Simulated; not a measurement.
**F_i (void) (0) in a 72-atom cell of AlN (P6_3mc)**

How does the lattice of AlN (P6_3mc) respond to F_i (void) at charge 0, and which states lie at the filling edge? The model is a cell of 72 host atoms with 1 F put in.

Main program and level: unnamed code; plane-wave PAW DFT, r2SCAN; relaxation and single points of a defect supercell.

## (1) The structure

The cell holds 73 atoms: 36 Al, 36 N and 1 F. Cell: a = 9.320 Å, b = 9.320 Å, c = 9.956 Å, α = 90.0°, β = 90.0°, γ = 120.0°. It derives from AlN (space group P6_3mc). Nearest the centre at fractional (0.667, 0.667, 0.345): F73 at 0.00 Å, Al65 at 2.03 Å, N67 at 2.03 Å, Al41 at 2.03 Å, N43 at 2.03 Å, N35 at 2.03 Å, Al33 at 2.03 Å, Al66 at 2.36 Å.

As a file:

```xyz
73
Lattice="9.3196 0.0000 0.0000 -4.6598 8.0710 0.0000 0.0000 0.0000 9.9565" Properties=species:S:1:pos:R:3 pbc="T T T"
Al    1.5533    0.8968    2.4852
Al    0.0000    1.7936    4.9743
N     1.5533    0.8968    4.3848
N     0.0000    1.7936    1.8957
Al    1.5533    0.8968    7.4634
Al    0.0000    1.7936    9.9525
N     1.5533    0.8968    9.3631
N     0.0000    1.7936    6.8739
Al    0.0000    3.5871    2.4852
Al   -1.5533    4.4839    4.9743
N     0.0000    3.5871    4.3848
N    -1.5533    4.4839    1.8957
Al    0.0000    3.5871    7.4634
Al   -1.5533    4.4839    9.9525
N     0.0000    3.5871    9.3631
N    -1.5533    4.4839    6.8739
Al   -1.5533    6.2774    2.4852
Al   -3.1065    7.1742    4.9743
N    -1.5533    6.2774    4.3848
N    -3.1065    7.1742    1.8957
Al   -1.5533    6.2774    7.4634
Al   -3.1065    7.1742    9.9525
N    -1.5533    6.2774    9.3631
N    -3.1065    7.1742    6.8739
Al    4.6598    0.8968    2.4852
Al    3.1065    1.7936    4.9743
N     4.6598    0.8968    4.3848
N     3.1065    1.7936    1.8957
Al    4.6598    0.8968    7.4634
Al    3.1065    1.7936    9.9525
N     4.6598    0.8968    9.3631
N     3.1065    1.7936    6.8739
Al    3.1065    3.5871    2.4852
Al    1.5533    4.4839    4.9743
N     3.1065    3.5871    4.3848
N     1.5533    4.4839    1.8957
Al    3.1065    3.5871    7.4634
Al    1.5533    4.4839    9.9525
N     3.1065    3.5871    9.3631
N     1.5533    4.4839    6.8739
Al    1.5533    6.2774    2.4852
Al    0.0000    7.1742    4.9743
N     1.5533    6.2774    4.3848
N     0.0000    7.1742    1.8957
Al    1.5533    6.2774    7.4634
Al    0.0000    7.1742    9.9525
N     1.5533    6.2774    9.3631
N     0.0000    7.1742    6.8739
Al    7.7663    0.8968    2.4852
Al    6.2130    1.7936    4.9743
N     7.7663    0.8968    4.3848
N     6.2130    1.7936    1.8957
Al    7.7663    0.8968    7.4634
Al    6.2130    1.7936    9.9525
N     7.7663    0.8968    9.3631
N     6.2130    1.7936    6.8739
Al    6.2130    3.5871    2.4852
Al    4.6598    4.4839    4.9743
N     6.2130    3.5871    4.3848
N     4.6598    4.4839    1.8957
Al    6.2130    3.5871    7.4634
Al    4.6598    4.4839    9.9525
N     6.2130    3.5871    9.3631
N     4.6598    4.4839    6.8739
Al    4.6598    6.2774    2.4852
Al    3.1065    7.1742    4.9743
N     4.6598    6.2774    4.3848
N     3.1065    7.1742    1.8957
Al    4.6598    6.2774    7.4634
Al    3.1065    7.1742    9.9525
N     4.6598    6.2774    9.3631
N     3.1065    7.1742    6.8739
F     3.1065    5.3807    3.4350
```

Known beforehand: the electronic dielectric constant, (4.49, 4.49, 4.72), and the static one, (8.15, 8.15, 9.65), computed on the host (DFPT, PBEsol, on the r2SCAN cell), and a cell off the functional's own equilibrium shifts the ionic part.

The cell's shortest repeat is 9.3 Å.

The run is spin-polarised, with the moment locked to 1 μB.

## (2) Relaxation, r2SCAN

Random displacements of about 0.05 Å break the site symmetry at the start, so that the relaxation can reach a distorted minimum if there is one. Forces are taken at one point at (¼, ¼, ¼). The electron count is odd, so at least one spin is unpaired; this run locks the moment at 1 μB.

q0_M1.relax/input.yaml

```yaml
crystal:
  lattice:
    - [3.10652185, 3.0e-08, 0.0]
    - [-1.55326095, 2.69032682, 0.0]
    - [0.0, 0.0, 4.97823886]
  atoms:
    - { symbol: Al, position: [0.66666667, 0.33333333, 0.49920333] }
    - { symbol: Al, position: [0.33333333, 0.66666667, 0.99920333] }
    - { symbol: "N", position: [0.66666667, 0.33333333, 0.88079667] }
    - { symbol: "N", position: [0.33333333, 0.66666667, 0.38079667] }
  supercell: [3, 3, 2]
  defects:
    - { interstitial: { symbol: F, position: [0.666667, 0.666667, 0.345] } }
basis:
  ecutwfc: 500
  xc_grid: 2
hamiltonian:
  xc: r2scan
  pseudopotentials: { kind: paw, paw: { folder: soft_1 } }
kpoints:
  mp_grid: { grid: [1, 1, 1], shift: [0.25, 0.25, 0.25] }
magnetization:
  spin_polarized: true
  initial_magnetization: 1
  spin_locking: { lock_magnetization: hard }
scf:
  occupations: { method: fixed }
  max_iter: 60
output:
  forces: true
  charged_corrections: { epsilon: [4.49, 4.49, 4.72], static_epsilon: [8.15, 8.15, 9.65] }
relax:
  f_tol: 0.02
  max_steps: 80
  random_displacement: { amplitude: 0.05, seed: 5669 }
checkpoint:
  write: "../q0_M1.relax.run"
  compress: false
  write_wavefunctions: true
  write_every: 100000
```

The run is started by

```
$ dft run input.yaml --threads 4 --pin off --max-ram 7536MiB --backend cpu --events-out ev --progress --plain --runs-dir out
```

Numbers of over 12 decimals in the logs are rounded to 6 here.

Log:

```text
[... repeated set-up lines and file paths are left out, and long positions are rounded to six places ...]
Warning: This run holds its total moment fixed (magnetization.spin_locking.lock_magnetization: hard) and mixes its density by anderson or broyden (scf.mixing.algorithm, typed or taken by auto). [...]
Engine: dft, aarch64-unknown-linux-gnu
Pseudopotentials: kind: paw
Pseudopotential: Al, paw, valence charge 3, recommended cutoff 500 eV (meta_gga), soft_1/Al.paw
Pseudopotential: N, paw, valence charge 5, recommended cutoff 500 eV (meta_gga), soft_1/N.paw
Pseudopotential: F, paw, valence charge 7, recommended cutoff 500 eV (meta_gga), soft_1/F.paw
Functional definition: r2SCAN
  parameter k0 = 0.174
  parameter k1 = 0.065
  parameter a1 = 4.9479
  exchange = r2scan_x(k0 = k0, k1 = k1, a1 = a1)
  correlation = r2scan_c
Crystal: 73 atoms, lattice volume = 748.907 Å³
Basis set: ecut = 500 eV, 18913 PW (Γ), exchange–correlation on 144×144×150 points (8 copies of the dense FFT grid, shifted against one another)
Bands: 221, of which v1, the nominal top of the filled ones, is band 148 counted from 1 (147 counted from 0)
Symmetry: 1 space group operations
k-points: 1
Non-local potential: Al, projectors of the file, l = 0: 2, l = 1: 2, l = 2: 1
Non-local potential: N, projectors of the file, l = 0: 2, l = 1: 2, l = 2: 1
Non-local potential: F, projectors of the file, l = 0: 2, l = 1: 2, l = 2: 1
PAW form: soft (Blöchl's): semilocal exchange-correlation on the pseudo side does not see the compensation charge
PAW frozen core: Al, regenerated for the run's functional (the file was generated under x = pbe(κ = 0.804, μ = 0.219515), c = pbe(β = 0.066725))
PAW frozen core: N, regenerated for the run's functional (the file was generated under x = pbe(κ = 0.804, μ = 0.219515), c = pbe(β = 0.066725))
PAW frozen core: F, regenerated for the run's functional (the file was generated under x = pbe(κ = 0.804, μ = 0.219515), c = pbe(β = 0.066725))
PAW one-centre angular grid: Al, 302 points (default); XC on 160 Gauss nodes
PAW one-centre angular grid: N, 302 points (default); XC on 160 Gauss nodes
PAW one-centre angular grid: F, 302 points (default); XC on 160 Gauss nodes
Initial density: superposition of atomic densities (chi_scale 0.1, normalization cell, long waves kept (reshape's long-wave potential 0.69 eV rms))
Starting moments: Σ|m| = 1 μB on 73 of 73 sites
Initial wavefunctions: pseudopotential atomic-orbital guess
Functional: x = r2scan, c = r2scan; τ floored in thin density (d = 2e-4 eV/Å³)
SCF iter   1: F=—  HF=-34279.609856 eV  |F-HF|=—  |Δ(HF+E_count)|=         —  Δρ=8.92e-2 (↑8.38e-2 ↓8.92e-2)  dr2=3.06e2  dr2_τ=5.72e0  dr2_m=2.12e-1  M=1.000 μB ∫|m|=1.002 μB  β_m=1.20  ethr=3.10e-3  ⟨swp⟩=4.0  Hψ=1450  notcnv=0  defer=134
preconditioner: auto → Resta (q_TF=auto, 2.336 Å⁻¹)  ε∞=3.4  [insulator: Δε(μ)=0.079 eV  Ē_g=15.188 eV  n_scr=162 (ndim 8)  ℏωp=23.3 eV  f_vac=0.000  ε∞_Penn≈3.4]
spin=Collinear: Resta preconditioning applied to the charge; magnetization (m = ρ↑ − ρ↓) channel mixes plain (no charge-response kernel on spin).
SCF iter   2: F=—  HF=-34232.951864 eV  |F-HF|=—  |Δ(HF+E_count)|=    4.67e1  Δρ=3.99e-2 (↑3.91e-2 ↓3.99e-2)  dr2=4.96e1  dr2_τ=8.74e-1  dr2_m=3.38e-1  M=1.000 μB ∫|m|=1.070 μB  β_m=1.20  ethr=3.10e-3  ⟨swp⟩=4.0  Hψ=1296  notcnv=0  defer=141  κ⁻¹=1.0e0(r=1)
SCF iter   3: F=—  HF=-34227.821437 eV  |F-HF|=—  |Δ(HF+E_count)|=    5.13e0  Δρ=2.31e-2 (↑2.31e-2 ↓2.25e-2)  dr2=1.50e1  dr2_τ=1.28e-1  dr2_m=3.41e-2  M=1.000 μB ∫|m|=1.160 μB  β_m=1.20  ethr=3.10e-3  ⟨swp⟩=2.0  Hψ=763  notcnv=0  defer=138  κ⁻¹=6.4e-2(r=2)
SCF iter   4: F=—  HF=-34228.219949 eV  |F-HF|=—  |Δ(HF+E_count)|=   3.99e-1  Δρ=1.34e-2 (↑1.32e-2 ↓1.34e-2)  dr2=2.89e0  dr2_τ=4.34e-2  dr2_m=3.62e-2  M=1.000 μB ∫|m|=1.172 μB  β_m=1.20  ethr=3.10e-3  ⟨swp⟩=2.5  Hψ=772  notcnv=0  defer=137  κ⁻¹=5.1e-3(r=3)
SCF iter   5: F=—  HF=-34228.469787 eV  |F-HF|=—  |Δ(HF+E_count)|=   2.50e-1  Δρ=8.99e-3 (↑7.84e-3 ↓8.99e-3)  dr2=1.17e0  dr2_τ=1.61e-2  dr2_m=2.58e-2  M=1.000 μB ∫|m|=1.155 μB  β_m=1.20  ethr=9.79e-4  ⟨swp⟩=3.0  Hψ=573  notcnv=0  defer=142  κ⁻¹=1.7e-3(r=4)
SCF iter   6: F=—  HF=-34228.445400 eV  |F-HF|=—  |Δ(HF+E_count)|=   2.44e-2  Δρ=4.06e-3 (↑4.06e-3 ↓3.50e-3)  dr2=1.74e-1  dr2_τ=7.24e-3  dr2_m=3.04e-2  M=1.000 μB ∫|m|=1.151 μB  β_m=1.20  ethr=3.96e-4  ⟨swp⟩=2.5  Hψ=759  notcnv=0  defer=142  κ⁻¹=1.3e-3(r=5)
SCF iter   7: F=—  HF=-34228.540068 eV  |F-HF|=—  |Δ(HF+E_count)|=   9.47e-2  Δρ=4.59e-3 (↑1.56e-3 ↓4.59e-3)  dr2=2.03e-1  dr2_τ=4.98e-3  dr2_m=4.13e-2  M=1.000 μB ∫|m|=1.159 μB  β_m=1.20  ethr=5.91e-5  ⟨swp⟩=3.0  Hψ=609  notcnv=0  defer=143  κ⁻¹=2.4e-4(r=6)
SCF iter   8: F=—  HF=-34228.542309 eV  |F-HF|=—  |Δ(HF+E_count)|=   2.24e-3  Δρ=1.80e-3 (↑9.53e-4 ↓1.80e-3)  dr2=4.00e-2  dr2_τ=7.28e-4  dr2_m=5.42e-3  M=1.000 μB ∫|m|=1.144 μB  β_m=1.20  ethr=5.91e-5  ⟨swp⟩=3.0  Hψ=609  notcnv=0  defer=143  κ⁻¹=6.8e-5(r=7)
SCF iter   9: F=—  HF=-34228.543868 eV  |F-HF|=—  |Δ(HF+E_count)|=   1.56e-3  Δρ=7.05e-4 (↑5.07e-4 ↓7.05e-4)  dr2=6.98e-3  dr2_τ=1.36e-4  dr2_m=5.91e-4  M=1.000 μB ∫|m|=1.145 μB  β_m=1.20  ethr=1.36e-5  ⟨swp⟩=3.0  Hψ=610  notcnv=0  defer=143  κ⁻¹=9.5e-6(r=8)
SCF iter  10: F=—  HF=-34228.543867 eV  |F-HF|=—  |Δ(HF+E_count)|=   3.81e-7  Δρ=4.27e-4 (↑3.03e-4 ↓4.27e-4)  dr2=2.20e-3  dr2_τ=5.09e-5  dr2_m=2.01e-4  M=1.000 μB ∫|m|=1.146 μB  β_m=1.20  ethr=2.37e-6  ⟨swp⟩=2.0  Hψ=741  notcnv=0  defer=143  κ⁻¹=5.2e-5(r=8)
SCF iter  11: F=—  HF=-34228.544147 eV  |F-HF|=—  |Δ(HF+E_count)|=   2.79e-4  Δρ=2.05e-4 (↑1.89e-4 ↓2.05e-4)  dr2=6.61e-4  dr2_τ=1.05e-5  dr2_m=8.10e-6  M=1.000 μB ∫|m|=1.146 μB  β_m=1.20  ethr=7.47e-7  ⟨swp⟩=2.0  Hψ=679  notcnv=0  defer=143  κ⁻¹=2.3e-5(r=8)
SCF iter  12: F=—  HF=-34228.544259 eV  |F-HF|=—  |Δ(HF+E_count)|=   1.12e-4  Δρ=8.92e-5 (↑8.28e-5 ↓8.92e-5)  dr2=1.15e-4  dr2_τ=2.97e-6  dr2_m=8.32e-6  M=1.000 μB ∫|m|=1.145 μB  β_m=1.20  ethr=2.24e-7  ⟨swp⟩=2.5  Hψ=603  notcnv=0  defer=143  κ⁻¹=9.5e-5(r=8)
SCF iter  13: F=—  HF=-34228.544302 eV  |F-HF|=—  |Δ(HF+E_count)|=   4.27e-5  Δρ=4.66e-5 (↑3.03e-5 ↓4.66e-5)  dr2=3.28e-5  dr2_τ=4.88e-7  dr2_m=2.41e-6  M=1.000 μB ∫|m|=1.145 μB  β_m=1.20  ethr=3.90e-8  ⟨swp⟩=2.5  Hψ=602  notcnv=0  defer=143  κ⁻¹=1.7e-5(r=8)
SCF iter  14: F=—  HF=-34228.544304 eV  |F-HF|=—  |Δ(HF+E_count)|=   2.17e-6  Δρ=1.82e-5 (↑1.82e-5 ↓1.79e-5)  dr2=6.82e-6  dr2_τ=1.17e-7  dr2_m=1.54e-7  M=1.000 μB ∫|m|=1.145 μB  β_m=1.20  ethr=3.39e-9  ⟨swp⟩=3.0  Hψ=1040  notcnv=0  κ⁻¹=1.3e-5(r=8)
[...]
SCF iter   3: F=—  HF=-34231.781874 eV  |F-HF|=—  |Δ(HF+E_count)|=   8.64e-5  Δρ=2.93e-4 (↑1.60e-4 ↓2.93e-4)  dr2=7.74e-4  dr2_τ=3.65e-5  dr2_m=2.13e-4  M=1.000 μB ∫|m|=1.160 μB  β_m=1.20  ethr=9.14e-7  ⟨swp⟩=2.0  Hψ=536  notcnv=0  defer=130  κ⁻¹=1.1e-1(r=2)
SCF iter   4: F=—  HF=-34231.782001 eV  |F-HF|=—  |Δ(HF+E_count)|=   1.28e-4  Δρ=6.66e-5 (↑6.65e-5 ↓6.66e-5)  dr2=9.44e-5  dr2_τ=7.52e-7  dr2_m=1.13e-6  M=1.000 μB ∫|m|=1.160 μB  β_m=1.20  ethr=2.62e-7  ⟨swp⟩=2.0  Hψ=607  notcnv=0  defer=130  κ⁻¹=7.6e-3(r=3)
SCF iter   5: F=—  HF=-34231.781477 eV  |F-HF|=—  |Δ(HF+E_count)|=   5.25e-4  Δρ=5.72e-5 (↑3.03e-5 ↓5.72e-5)  dr2=4.64e-5  dr2_τ=6.47e-7  dr2_m=4.13e-6  M=1.000 μB ∫|m|=1.160 μB  β_m=1.20  ethr=3.20e-8  ⟨swp⟩=2.0  Hψ=604  notcnv=0  defer=130  κ⁻¹=1.8e-3(r=4)
SCF iter   6: F=—  HF=-34231.781475 eV  |F-HF|=—  |Δ(HF+E_count)|=   1.91e-6  Δρ=1.82e-5 (↑1.54e-5 ↓1.82e-5)  dr2=7.36e-6  dr2_τ=7.84e-8  dr2_m=1.77e-7  M=1.000 μB ∫|m|=1.160 μB  β_m=1.20  ethr=1.57e-8  ⟨swp⟩=2.0  Hψ=533  notcnv=0  defer=130  κ⁻¹=4.5e-4(r=5)
SCF iter   7: F=—  HF=-34231.781475 eV  |F-HF|=—  |Δ(HF+E_count)|=   7.35e-8  Δρ=1.18e-5 (↑6.72e-6 ↓1.18e-5)  dr2=1.65e-6  dr2_τ=3.88e-8  dr2_m=2.16e-7  M=1.000 μB ∫|m|=1.160 μB  β_m=1.20  ethr=2.50e-9  ⟨swp⟩=2.0  Hψ=533  notcnv=0  defer=130  κ⁻¹=6.2e-5(r=6)
SCF iter   8: F=—  HF=-34231.781475 eV  |F-HF|=—  |Δ(HF+E_count)|=   1.43e-7  Δρ=5.87e-6 (↑4.50e-6 ↓5.87e-6)  dr2=4.72e-7  dr2_τ=5.36e-9  dr2_m=1.42e-8  M=1.000 μB ∫|m|=1.160 μB  β_m=1.20  ethr=5.59e-10  ⟨swp⟩=2.5  Hψ=615  notcnv=0  defer=130  κ⁻¹=1.8e-5(r=7)
SCF iter   9: F=—  HF=-34231.781475 eV  |F-HF|=—  |Δ(HF+E_count)|=   1.21e-7  Δρ=3.70e-6 (↑2.08e-6 ↓3.70e-6)  dr2=1.45e-7  dr2_τ=2.67e-9  dr2_m=1.33e-8  M=1.000 μB ∫|m|=1.160 μB  β_m=1.20  ethr=1.60e-10  ⟨swp⟩=2.0  Hψ=563  notcnv=0  defer=130  κ⁻¹=5.1e-6(r=8)
SCF iter  10: F=—  HF=-34231.781475 eV  |F-HF|=—  |Δ(HF+E_count)|=   3.50e-8  Δρ=8.16e-7 (↑7.37e-7 ↓8.16e-7)  dr2=9.68e-9  dr2_τ=2.01e-10  dr2_m=3.64e-10  M=1.000 μB ∫|m|=1.160 μB  β_m=1.20  ethr=3.39e-11  ⟨swp⟩=3.0  Hψ=1003  notcnv=0  κ⁻¹=1.5e-6(r=8)
SCF iter  11: F=-34231.781475 eV  HF=-34231.781475 eV  |F-HF|=1.01e-9  |Δ(HF+E_count)|=   5.35e-9  Δρ=3.65e-7 (↑3.34e-7 ↓3.65e-7)  dr2=1.99e-9  dr2_τ=3.32e-11  dr2_m=5.92e-11  M=1.000 μB ∫|m|=1.160 μB  ethr=3.28e-12  ⟨swp⟩=2.0  Hψ=745  notcnv=0
SCF 11 converged in 11 iterations: F = -34231.781475 eV  dr2 = 1.99e-9
relax step  11: F+E_penalty+E_count = -34231.78147508 eV  Δ(F+E_penalty+E_count) = -2.067e-4 eV  max|allowed force component| = 8.778e-3 eV/Å  Δτ_max = 0.0036 Å  (11 SCF iters, accepted)
NSCF: frozen V_eff on 1 k-points
the band table was solved once a step of the walk had ended and its energy, with any forces and stress, was formed, with the checks that follow a solve (2368 applications of the Hamiltonian). They found nothing against the state; [...]
iter 1 solved again at ethr=1.00e-12 eV; its pass at ethr=3.10e-3 eV (dr2=1.99e-9 eV) is discarded
SCF iter   1: F=—  HF=-34231.781475 eV  |F-HF|=—  |Δ(HF+E_count)|=         —  Δρ=3.64e-7 (↑3.33e-7 ↓3.64e-7)  dr2=1.99e-9  dr2_τ=3.32e-11  dr2_m=5.82e-11  M=1.000 μB ∫|m|=1.160 μB  β_m=1.20  ethr=1.00e-12  ⟨swp⟩=3.0  Hψ=1634  notcnv=0
SCF iter   2: F=-34231.781475 eV  HF=-34231.781475 eV  |F-HF|=5.82e-10  |Δ(HF+E_count)|=  6.26e-10  Δρ=2.59e-7 (↑2.50e-7 ↓2.59e-7)  dr2=1.17e-9  dr2_τ=1.36e-11  dr2_m=4.38e-12  M=1.000 μB ∫|m|=1.160 μB  ethr=1.00e-12  ⟨swp⟩=2.0  Hψ=664  notcnv=0
SCF 12 converged in 2 iterations: F = -34231.781475 eV  dr2 = 1.17e-9
NSCF: frozen V_eff on 1 k-points
the band table was solved once a step of the walk had ended and its energy, with any forces and stress, was formed, with the checks that follow a solve (1590 applications of the Hamiltonian). They found nothing against the state; [...]
SCF converged after 2 iterations
Stability not checked: this state was not tested for a lower state beside it, because the mixer in use, unlike msr1, does not test its closes by its own steps (another_mixer; see scf.mixing.algorithm and scf.lower_state_search)
Magnetization: 1.0000 μB (148.0000 up, 147.0000 down)
Absolute magnetization: 1.1635 μB (∫|ρ↑−ρ↓|, with the PAW one-centre terms)
Spin contamination: 0.0016 ħ² per cell (⟨S²⟩ above its minimum at these occupations)
Per-site moments (μB) at R_I (Å): [(-7.431508590448666e-5, 0.778084), (-8.519171401260285e-5, 0.775786), (0.00379036, 0.773925), [... 70 left out ...]
Free energy (F): -34231.781475 eV
Harris-Foulkes:  -34231.781475 eV  (|F-HF|=5.82e-10)
Internal energy: -34231.781475 eV  (E = F + TS)
E sigma→0 (E₀):  -34231.781475 eV
Fermi energy:    6.820118 (↑ 6.796033, ↓ 6.820118) eV
--- Per-component energies (eV) ---
  E_band       = 405.407258
  E_kinetic    = 5892.058956
  E_local      = -8375.701909  (includes V_loc(G=0)·N_el)
  E_nonlocal   = 1660.219817
  E_hartree    = 3159.623428
  E_xc         = -3546.554986
  E_vxc        = -4360.654653  (∫ρ·V_xc dr)
  E_paw        = -21988.471361  (= ΣΔE_a)
  E_vpaw       = -964.228369  (= ΣTr[D̂ρ^β])
  E_aug_tail   = 0.000751  (compensation charges beyond the density's cutoff)
  E_vtau       = 234.465665  (kinetic-family band-sum trace: ∫τ·v_τ [+ j·A + Jᵃ·Aᵃ] dr)
  E_ewald      = -11029.696555
  E_core_change = -3.259616  (= ΣΔE_core)
  E_smearing   = -0.000000  (= −TS)
  E_closure    = 0.000000  (closes the sum)
  Σ components = -34231.781475   (vs F -34231.781475, Δ=0.00e0)
--- Forces (eV/Å), atoms counted from 1 ---
  atom   1  Al     0.00316940    -0.00064092     0.00303994
  atom   2  Al     0.00351752    -0.00147526     0.00100114
  [... 30 atoms left out ...]
  atom  33  Al    -0.00360420    -0.00196093     0.00509221
  [... 1 atom left out ...]
  atom  35  N      0.00316054    -0.00224489    -0.00469751
  [... 5 atoms left out ...]
  atom  41  Al    -0.00493699    -0.00623651     0.00634472
  [... 1 atom left out ...]
  atom  43  N     -0.00310137     0.00387193     0.00070521
  [... 16 atoms left out ...]
  atom  60  N     -0.00367852     0.00018668     0.00264540
  [... 4 atoms left out ...]
  atom  65  Al     0.00823754    -0.00042567     0.00756942
  atom  66  Al    -0.00021285    -0.00794192    -0.00204281
  atom  67  N      0.00249242     0.00115801    -0.00428321
  atom  68  N     -0.00312611    -0.00003411    -0.00131655
  [... 4 atoms left out ...]
  atom  73  F      0.00833467     0.00590095    -0.00686409
  max |Σ_I F_I| component: 5.98e-2 eV/Å
--- Band table (eV) ---
  k-point 0 ↑: bands = ["-19.0480", "-8.6725", "-8.3777", "-8.3413", [... 213 left out ...] "18.0031", "18.0727", "18.5896", "18.6398"]
  k-point 0 ↓: bands = ["-18.8949", "-8.6470", "-8.3536", "-8.3070", [... 213 left out ...] "18.0195", "18.0930", "18.6019", "18.6548"]
--- Relaxed structure (11 steps of the walk, 11 accepted, 0 SCFs on fresh bases) ---
  F+E_penalty+E_count = -34231.78147508 eV   max|allowed force component| = 8.778e-3 eV/Å
  atoms:
    - { symbol: Al, position: [0.222477, 0.111623, 0.249770] }
    - { symbol: Al, position: [0.111646, 0.222408, 0.499138] }
    [... 30 atoms left out ...]
    - { symbol: Al, position: [0.558129, 0.449863, 0.248365] }
    [... 1 atom left out ...]
    - { symbol: N, position: [0.551917, 0.438193, 0.448114] }
    [... 5 atoms left out ...]
    - { symbol: Al, position: [0.557087, 0.775627, 0.249045] }
    [... 1 atom left out ...]
    - { symbol: N, position: [0.551772, 0.782574, 0.448014] }
    [... 16 atoms left out ...]
    - { symbol: N, position: [0.784612, 0.549648, 0.182041] }
    [... 4 atoms left out ...]
    - { symbol: Al, position: [0.884906, 0.775373, 0.248916] }
    - { symbol: Al, position: [0.778238, 0.889986, 0.501468] }
    - { symbol: N, position: [0.896846, 0.782395, 0.448299] }
    - { symbol: N, position: [0.785195, 0.901955, 0.181991] }
    [... 4 atoms left out ...]
    - { symbol: F, position: [0.666906, 0.667719, 0.309919] }
```

It took 5.6 min on 4 threads of Arm Neoverse V2, shared host; peak memory 2.7 GiB.

Relaxation path:

| step | energy less that of the first step (eV) | largest force component (eV/Å) |
| --- | --- | --- |
| 1 | 0.0000 | 2.9050 |
| 2 | -2.1022 | 1.7921 |
| 3 | -2.9455 | 0.9790 |
| 4 | -3.1614 | 0.3499 |
| 5 | -3.1950 | 0.3480 |
| 6 | -3.2281 | 0.1744 |
| 7 | -3.2325 | 0.0921 |
| 8 | -3.2347 | 0.0760 |
| 9 | -3.2365 | 0.0300 |
| 10 | -3.2370 | 0.0218 |
| 11 | -3.2372 | 0.0088 |

The atoms that moved most (Å, from the sites as typed, ahead of the random displacement, the mean shift of all atoms taken out):

| atom | dx | dy | dz | length |
| --- | --- | --- | --- | --- |
| F73 | -0.002 | 0.005 | -0.344 | 0.344 |
| N36 | -0.091 | -0.052 | -0.079 | 0.131 |
| N60 | 0.092 | -0.051 | -0.078 | 0.131 |
| N68 | 0.009 | 0.102 | -0.078 | 0.129 |
| N43 | -0.057 | 0.035 | 0.081 | 0.105 |
| N67 | 0.053 | 0.034 | 0.084 | 0.105 |
| N35 | -0.004 | -0.054 | 0.082 | 0.099 |
| Al70 | 0.000 | 0.007 | -0.044 | 0.045 |

The largest force component ends at 0.0088 eV/Å, within the tolerance of 0.02 eV/Å. The energy fell by 3.24 eV, counted from the randomly displaced start.

Neighbours of F73 at the end:

| atom | distance (Å) |
| --- | --- |
| Al41 | 1.859 |
| Al65 | 1.861 |
| Al33 | 1.862 |
| N68 | 2.280 |
| N36 | 2.287 |
| N60 | 2.290 |
| N35 | 2.308 |
| N43 | 2.310 |
| N67 | 2.311 |

[end of part 1 of 2]

[Logs are printed without paths, hosts, clocks, repeated set-up lines and the standing remarks that a program may print on its own settings, such as how far it seeks lower states.]

[Hosts, paths, dates, database ids (printed as entryN), source tags and the programs' standing remarks are cut or masked in the printed files.]

[A defect's name tells the site on which it was built; relaxed atoms can leave that site.]

[For some hosts the program warned that the k-mesh of the response run may be too coarse for force constants and the static dielectric constant; such warnings are not shown here.]
